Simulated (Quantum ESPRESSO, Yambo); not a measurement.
# Quasiparticle gap of TePb (Fm-3m) in Yambo, part 2 of 3

Aim: the G0W0 gap of TePb (Fm-3m) on PBE, step by step.

Quantum ESPRESSO 7.5 and Yambo 5.3.0; PBE and many-body steps on it, plane waves. Known limits of the many-body steps: not at the basis limit; model gap, bands may invert with spin-orbit coupling; no spin-orbit coupling; coarse k mesh.

So far. Step 2 (Ground state): The gap is direct, at (0.000, 0.000, -0.500). Step 3 (Bands along the symmetry lines): The gap is 0.738 eV, as in the run before at this level.

## 4. Empty states on the mesh, 4×4×4 mesh, 456 bands

Level of this step: DFT, PBE, plane waves, norm-conserving pseudopotentials (Quantum ESPRESSO).

The sums over transitions need many empty states on a uniform mesh; this step solves for them.

pw.in reads:

```
&control
  calculation = 'nscf'
  prefix = 'x'
  outdir = 'o'
  pseudo_dir = 'pseudo'
/
&system
  ibrav = 0
  nat = 2
  ntyp = 2
  ecutwfc = 88.0
  nbnd = 456
  force_symmorphic = .true.
/
&electrons
  conv_thr = 1e-9
  electron_maxstep = 80
  diago_full_acc = .true.
  diago_thr_init = 5e-6
/
ATOMIC_SPECIES
  Te 127.6 Te.upf
  Pb 207.2 Pb.upf
CELL_PARAMETERS angstrom
  -0.0000000000 3.2310000000 3.2310000000
  3.2310000000 0.0000000000 3.2310000000
  3.2310000000 3.2310000000 0.0000000000
ATOMIC_POSITIONS crystal
  Te 0.5000000000 0.5000000000 0.5000000000
  Pb 0.0000000000 0.0000000000 0.0000000000
K_POINTS automatic
  4 4 4 0 0 0
```

On the command line:

```bash
OMP_NUM_THREADS=1 mpirun -n 8 pw.x -nk 4 -in pw.in > pw.out
```

What it wrote:

```text
[banner, memory and clock lines left out]
Program PWSCF v.7.5 starts

     Atomic positions and unit cell read from directory:
     o/x.save/

     Message from routine setup:
     using ibrav=0 with symmetry is DISCOURAGED, use correct ibrav instead

     bravais-lattice index     =            0
     lattice parameter (alat)  =       8.6348  a.u.
     unit-cell volume          =     455.2369 (a.u.)^3
     number of atoms/cell      =            2
     number of atomic types    =            2
     number of electrons       =        46.00
     number of Kohn-Sham states=          456
     kinetic-energy cutoff     =      88.0000  Ry
     charge density cutoff     =     352.0000  Ry
     Exchange-correlation= PBE
                           (   1   4   3   4   0   0   0)

     celldm(1)=   8.634771  celldm(2)=   0.000000  celldm(3)=   0.000000
     celldm(4)=   0.000000  celldm(5)=   0.000000  celldm(6)=   0.000000

     crystal axes: (cart. coord. in units of alat)
               a(1) = (  -0.000000   0.707107   0.707107 )
               a(2) = (   0.707107   0.000000   0.707107 )
               a(3) = (   0.707107   0.707107   0.000000 )

     reciprocal axes: (cart. coord. in units 2 pi/alat)
               b(1) = ( -0.707107  0.707107  0.707107 )
               b(2) = (  0.707107 -0.707107  0.707107 )
               b(3) = (  0.707107  0.707107 -0.707107 )
     Pseudo is Norm-conserving + core correction, Zval = 24.0
     Generated using ONCVPSP code by D. R. Hamann
     Using radial grid of 1294 points,  8 beta functions with:
     Pseudo is Norm-conserving + core correction, Zval = 22.0
     Generated using ONCVPSP code by D. R. Hamann
     Using radial grid of 1692 points,  7 beta functions with:
     Te               24.00   127.60000     Te( 1.00)
     Pb               22.00   207.20000     Pb( 1.00)

     48 Sym. Ops., with inversion, found

   Cartesian axes

     site n.     atom                  positions (alat units)
         1        Te     tau(   1) = (   0.7071068   0.7071068   0.7071068  )
         2        Pb     tau(   2) = (   0.0000000   0.0000000   0.0000000  )

     number of k points=     8
                       cart. coord. in units 2pi/alat
        k(    1) = (   0.0000000   0.0000000   0.0000000), wk =   0.0312500
        k(    2) = (   0.1767767   0.1767767  -0.1767767), wk =   0.2500000
        k(    3) = (  -0.3535534  -0.3535534   0.3535534), wk =   0.1250000
[...]
k(    7) = (  -0.7071068   0.0000000   0.0000000), wk =   0.0937500
        k(    8) = (  -0.7071068   0.3535534   0.0000000), wk =   0.1875000

     Dense  grid:    50701 G-vectors     FFT dimensions: (  54,  54,  54)

     The potential is recalculated from file :
     o/x.save/charge-density

     Starting wfcs are   26 randomized atomic wfcs +  430 random wfcs

     Band Structure Calculation

     End of band structure calculation

          k = 0.0000 0.0000 0.0000 (  6375 PWs)   bands (ev):

  -148.2927-129.0558 -98.3157 -98.3157 -98.3157 -70.7414 -70.7414 -70.7414
   -25.5802 -25.5802 -25.5751 -25.5751 -25.5751  -6.1430  -6.1430  -6.1347
    -6.1347  -6.1347  -1.4352   4.9817   9.2393   9.2393   9.2393  14.6642
    14.6642  14.6642  16.4103  16.4103  16.4103  17.9557  18.1886  18.6443
[...]
[... 45 further rows ...]
[...]
k = 0.1768 0.1768-0.1768 (  6336 PWs)   bands (ev):

  -148.2927-129.0558 -98.3157 -98.3157 -98.3157 -70.7414 -70.7414 -70.7414
[...]
[... 45 further rows ...]
[...]
k =-0.3536-0.3536 0.3536 (  6322 PWs)   bands (ev):

  -148.2927-129.0559 -98.3157 -98.3157 -98.3157 -70.7414 -70.7414 -70.7414
[...]
[... 45 further rows ...]
   193.5160 194.3123 194.3123 195.0343 195.4684 196.6236 196.6236 196.9474
   196.9474 197.3605 197.4478 197.4478 199.0269 199.0269 199.1610 199.4570

          k = 0.3536 0.0000 0.0000 (  6374 PWs)   bands (ev):

     [... further k-points ...]

     highest occupied, lowest unoccupied level (ev):    10.5849   11.3227

     XML data file, pseudopotentials, collected wavefunctions
```

Wall time 57 s (8 MPI ranks of Arm Neoverse V2, shared host); peak memory 1.6 GiB.

Numbers from this step:

- gap: 0.7378 eV
- k of the valence top: 0, 0, -0.5
- k of the conduction bottom: 0, 0, -0.5
- least direct gap: 0.7378 eV
- k points computed: 8
- lowest point of the top converged band, above the valence top: 186.0499 eV

On this mesh the gap is 0.738 eV.

## 5. Conversion and set-up

This step: Yambo 5.3.0; conversion and set-up on PBE, plane waves, norm-conserving pseudopotentials.

The states are converted to the many-body program's format and the q mesh is built.

On the command line:

```bash
(cd o/x.save; p2y > p2y.log; mv SAVE ../..); yambo > setup.log
```

What it wrote:

```text
 Yambo, version 5.3.0

 [02] CORE Variables Setup
 =========================

  [02.01] Unit cells
  ==================

  Cell kind             :  FCC
  Atoms in the cell     :  Te  Pb
  number of Te atoms    :  1
  number of Pb atoms    :  1

  List of atomic masses
  Mass of Te    :  127.6000
  Mass of Pb    :  207.2000

  List of atomic coordinates    : [cc]
  Te1       :  6.105705  6.105705  6.105705  order 1
  Pb1       :  0.000000  0.000000  0.000000  order 2

  Alat factors          :  6.105705  6.105705  6.105705 [a.u.]
  Direct lattice volume :  455.2369 [a.u.]
  Direct lattice vectors:  A[ 1 ]  A[ 2 ]  A[ 3 ]
   A[ 1 ]: -0.000000  1.000000  1.000000  [iru]
  -0.000000  6.105705  6.105705  [cc]
   A[ 2 ]:  1.000000  0.000000  1.000000  [iru]
   6.105705  0.000000  6.105705  [cc]
   A[ 3 ]:  1.000000  1.000000  0.000000  [iru]
   6.105705  6.105705  0.000000  [cc]

  Recip. lattice volume :  0.544882 [a.u.]
  Recip. lattice vectors:  B[ 1 ]  B[ 2 ]  B[ 3 ]
   B[ 1 ]: -0.500000  0.500000  0.500000  [iku]
  -0.514534  0.514534  0.514534  [cc]
   B[ 2 ]:  0.500000 -0.500000  0.500000  [iku]
   0.514534 -0.514534  0.514534  [cc]
   B[ 3 ]:  0.500000  0.500000 -0.500000  [iku]
   0.514534  0.514534 -0.514534  [cc]

  [02.02] Symmetries
  ==================

  Inversion symmetry    : yes
  Spatial inversion     : yes
  Inversion index       :  25
  K-space Time-reversal : no
  Magnetic symmetries   : no
  Group table correct   : yes
  Symmetries units      :  [cc]

   [S  1]:   1.0000     -0.27062E-16 -0.27062E-16 -0.27062E-16   1.0000      0.27062E-16  0.27062E-16  0.27062E-16   1.0000
   [S  2]:  -1.0000      0.27062E-16 -0.27062E-16  0.27062E-16  -1.0000      0.27062E-16 -0.27062E-16 -0.27062E-16   1.0000
   [S  3]:  -1.0000     -0.27062E-16  0.27062E-16  0.27062E-16   1.0000     -0.27062E-16 -0.27062E-16  0.27062E-16  -1.0000
[...]
[... 36 further rows ...]
   [S 47]: -0.27062E-16   1.0000      0.27062E-16  0.27062E-16 -0.27062E-16  -1.0000       1.0000      0.27062E-16 -0.27062E-16
   [S 48]: -0.27062E-16  -1.0000     -0.27062E-16  0.27062E-16  0.27062E-16   1.0000       1.0000     -0.27062E-16  0.27062E-16

  [02.03] Reciprocal space
  ========================

  nG shells         :   446
  nG charge         :   50701
  nG WFs            :   7611
  nC WFs            :   6375
  G-vecs. in first 44 shells:  [ Number ]
     1    9   15   27   51   59   65   89  113
    137   169   181   229   259   283   307   331   339
    387   411   459   531   537   561   609   645   701
[...]
1139  1211  1243  1291  1363  1411  1459  1471
  ...
  Shell energy in first 44 shells:  [ mHa ]
[...]
6751.00      6883.38      7412.87      7809.98      8471.85      8868.96      9001.34      9530.83      9927.95
[...]
Grid dimensions      :   4   4   4
  K lattice UC volume  :  0.008514 [a.u.]

  IBZ K-points                                      :   8
  BZ  K-points                                      :   64

  K/Q-points units:
  rlu = crystal or reduced units; cc = cartesian coordinates; iku = interal k-units

  K [1]          [rlu]:  0.000000  0.000000  0.000000
         WF components:   6375
  K [2]          [rlu]:  0.48139E-18  0.48139E-18  0.25000
         WF components:   6336
  K [3]          [rlu]: -0.96278E-18 -0.96278E-18 -0.50000
         WF components:   6322
  K [4]          [rlu]:  0.72382E-17  0.25000      0.25000
         WF components:   6374
  K [5]          [rlu]:  0.23959E-16  0.25000     -0.50000
         WF components:   6347
  [... 2 further k-points ...]
  K [8]          [rlu]:  0.250000 -0.500000 -0.250000
         WF components:   6352

  [02.05] Energies & Occupations
  ==============================

  [X] === General ===
  [X] Electronic Temperature                        :  0.000000  0.000000 [eV K]
  [X] Bosonic    Temperature                        :  0.000000  0.000000 [eV K]
  [X] Finite Temperature mode                       : no
  [X] El. density                                   :  0.68189E+24 [cm-3]
  [X] Fermi Level                                   :  10.58492 [eV]

  [X] === Gaps and Widths ===
  [X] Conduction Band Min                           :  0.737769 [eV]
  [X] Valence Band Max                              :  0.000000 [eV]
  [X] Filled Bands                                  :  23
  [X] Empty Bands                                   :    24   456
  [X] Direct Gap                                    :  0.737769 [eV]
  [X] Direct Gap localized at k                     :  3
  [X] Indirect Gap                                  :  0.737769 [eV]
  [X] Indirect Gap between kpts                     :  3  3
  [X] Last valence band width                       :  2.797112 [eV]
  [X] 1st conduction band width                     :  3.341498 [eV]

  E @ K [1]:  [eV]
  -158.8776 -139.6408 -108.9006 -108.9006 -108.9006  -81.3263  -81.3263  -81.3263
[...]
occ @ K [1]
[...]
E @ K [2]:  [eV]
[...]
occ @ K [2]
[...]
E @ K [3]:  [eV]
[...]
occ @ K [3]
[...]
E @ K [4]:  [eV]
[...]
occ @ K [4]
[...]
E @ K [5]:  [eV]
[...]
occ @ K [5]
[...]
[... 2 further k-points ...]
  E @ K [8]:  [eV]
[...]
occ @ K [8]
[...]
0.000000  0.000000  0.000000  0.000000  0.000000  0.000000  0.000000  0.000000
   0.000000  0.000000  0.000000  0.000000  0.000000  0.000000  0.000000  0.000000

 [03] Transferred momenta grid and indexing
 ==========================================

 IBZ Q-points                                      :   8
 BZ  Q-points                                      :   64

 K/Q-points units:
 rlu = crystal or reduced units; cc = cartesian coordinates; iku = interal k-units

 Q [1]          [rlu]:  0.000000  0.000000  0.000000
 Q [2]          [rlu]:  0.12654E-17  0.12654E-17  0.25000
 Q [3]          [rlu]: -0.25308E-17 -0.25308E-17 -0.50000
[...]
Q [7]          [rlu]: -0.14476E-16 -0.50000     -0.50000
 Q [8]          [rlu]:  0.250000 -0.500000 -0.250000

  [03.01] X indexes
  =================

   [03.01.01] Sigma indexes
   ========================

 [06] Game Over & Game summary
```

Hardware: 1 MPI rank.

(Continued in part 3 of 3.)

[Paths, hosts, dates, memory and timing lines, banners, echoed tables and standing remarks are left out of the program output.]

[Logs are printed without paths, hosts, clocks, repeated set-up lines and the standing remarks that a program may print on its own settings, such as how far it seeks lower states.]

[Runs of the session that timed out or met a known fault of the program may be left out.]

[Hosts, paths, dates, database ids (printed as entryN), source tags and the programs' standing remarks are cut or masked in the printed files.]
